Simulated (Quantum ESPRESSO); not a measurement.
The S K edge of atom 5 in Rb2S (P6_3/mmc), with 3 Rb at 3.57 Å (trigonal planar, site symmetry -6m2), was computed in 2 ways: full core hole (charged cell) and no core hole. Program and functional: Quantum ESPRESSO XSpectra, PBEsol, Lorentzian half width 0.3 eV up to 4 eV, rising linearly to 2.5 eV at 25 eV; cells of 6 atoms.

Each run is counted from its own lowest empty level or Fermi level and scaled to a mean of 1 over its first 20 eV. (XSpectra's own axis starts at xe0, in the gap; it has been shifted.)

| E (eV) | run 1 | run 2 |
| --- | --- | --- |
| -2.0 | 0.04 | 0.03 |
| -1.5 | 0.04 | 0.04 |
| -1.0 | 0.05 | 0.05 |
| -0.5 | 0.07 | 0.07 |
| 0.0 | 0.11 | 0.10 |
| 0.5 | 0.22 | 0.22 |
| 1.0 | 0.47 | 0.44 |
| 1.5 | 0.74 | 0.77 |
| 2.0 | 0.88 | 0.76 |
| 2.5 | 1.02 | 0.98 |
| 3.0 | 1.36 | 1.13 |
| 3.5 | 1.37 | 1.50 |
| 4.0 | 1.97 | 1.67 |
| 4.5 | 1.83 | 1.44 |
| 5.0 | 1.55 | 1.26 |
| 5.5 | 1.19 | 1.10 |
| 6.0 | 1.09 | 1.14 |
| 6.5 | 1.16 | 1.03 |
| 7.0 | 1.18 | 0.84 |
| 7.5 | 1.04 | 0.69 |
| 8.0 | 0.86 | 0.63 |
| 8.5 | 0.78 | 0.66 |
| 9.0 | 0.76 | 0.72 |
| 9.5 | 0.77 | 0.77 |
| 10.0 | 0.78 | 0.83 |
| 10.5 | 0.79 | 0.88 |
| 11.0 | 0.81 | 0.93 |
| 11.5 | 0.83 | 1.00 |
| 12.0 | 0.88 | 1.08 |
| 12.5 | 0.95 | 1.16 |
| 13.0 | 1.01 | 1.22 |
| 13.5 | 1.04 | 1.24 |
| 14.0 | 1.06 | 1.22 |
| 14.5 | 1.06 | 1.19 |
| 15.0 | 1.04 | 1.16 |
| 15.5 | 1.03 | 1.14 |
| 16.0 | 1.02 | 1.13 |
| 16.5 | 1.02 | 1.12 |
| 17.0 | 1.00 | 1.10 |
| 17.5 | 0.98 | 1.08 |
| 18.0 | 0.97 | 1.07 |
| 18.5 | 0.96 | 1.07 |
| 19.0 | 0.96 | 1.07 |
| 19.5 | 0.96 | 1.06 |
| 20.0 | 0.96 | 1.06 |
| 20.5 | 0.95 | 1.05 |
| 21.0 | 0.95 | 1.05 |
| 21.5 | 0.94 | 1.05 |
| 22.0 | 0.93 | 1.05 |
| 22.5 | 0.93 | 1.06 |
| 23.0 | 0.94 | 1.08 |
| 23.5 | 0.96 | 1.10 |
| 24.0 | 0.97 | 1.11 |
| 24.5 | 0.98 | 1.11 |
| 25.0 | 0.99 | 1.11 |
| 25.5 | 0.99 | 1.10 |
| 26.0 | 0.99 | 1.09 |
| 26.5 | 0.98 | 1.09 |
| 27.0 | 0.98 | 1.08 |
| 27.5 | 0.97 | 1.07 |
| 28.0 | 0.96 | 1.06 |
| 28.5 | 0.95 | 1.05 |
| 29.0 | 0.95 | 1.04 |
| 29.5 | 0.94 | 1.03 |
| 30.0 | 0.93 | 1.02 |
| 30.5 | 0.92 | 1.02 |
| 31.0 | 0.92 | 1.02 |
| 31.5 | 0.92 | 1.02 |
| 32.0 | 0.93 | 1.03 |

Which run is which?

Run 1: no core hole (area from −2 to 6 eV 6.7, main maxima 2.9 eV (1.37), 4.1 eV (1.97), 6.9 eV (1.18) and 14.1 eV (1.06)). Run 2: full core hole (charged cell) (area from −2 to 6 eV 6.1, main maxima 1.6 eV (0.81), 3.8 eV (1.76), 6.0 eV (1.14) and 13.5 eV (1.24)). With each curve scaled to its own mean, the area from −2 to 6 eV with the hole is 6.1 against 6.7, and the centre of weight from −1 to 20 eV moves by +0.6 eV (first and strongest maxima below 20 eV: 2.9 eV (1.37), 4.1 eV (1.97) and 6.9 eV (1.18) without the hole, 1.6 eV (0.81), 3.8 eV (1.76), 6.0 eV (1.14) and 13.5 eV (1.24) with it): the weight at the onset falls, probably as the absorber's own filled states drop away from the neighbours' empty ones and mix less with them.

Wall times in the study that this comes from, which may hold more runs than are used here (PBEsol, Rb2S, 6 atoms, cutoff 44 Ry), on shared hosts:

| program | run | k-mesh | core hole | hardware | wall time |
| --- | --- | --- | --- | --- | --- |
| Quantum ESPRESSO's pw.x | SCF | 5×5×4 | – | 4 MPI ranks of AMD EPYC 9R45 (Zen 5) | 15 s |
| Quantum ESPRESSO's xspectra.x | a stored spectrum broadened anew | 4×4×3 | – | 1 thread of AMD EPYC 9R45 (Zen 5) | 1.9 s |
| Quantum ESPRESSO's pw.x | SCF | 4×4×2 | FCH | 4 MPI ranks of AMD EPYC 9R45 (Zen 5) | 9.5 s |
| Quantum ESPRESSO's xspectra.x | a stored spectrum broadened anew | 4×4×3 | FCH | 1 thread of AMD EPYC 9R45 (Zen 5) | 1.9 s |

Each time is that of one step. Some steps read the files of earlier runs, which need not all be listed here.

[Hosts, paths, dates, database ids (printed as entryN), source tags and the programs' standing remarks are cut or masked in the printed files.]

[Lists of maxima count a maximum above −3 eV only where it reaches 4 % of the highest in the window and stands out from its surroundings by 2 % of it (1.5 % where it reaches 55 %); shoulders and weaker maxima are passed over, and of the rest the first, up to two pre-edge ones and the few strongest are named.]

[This study's Quantum ESPRESSO runs used version 7.5.]
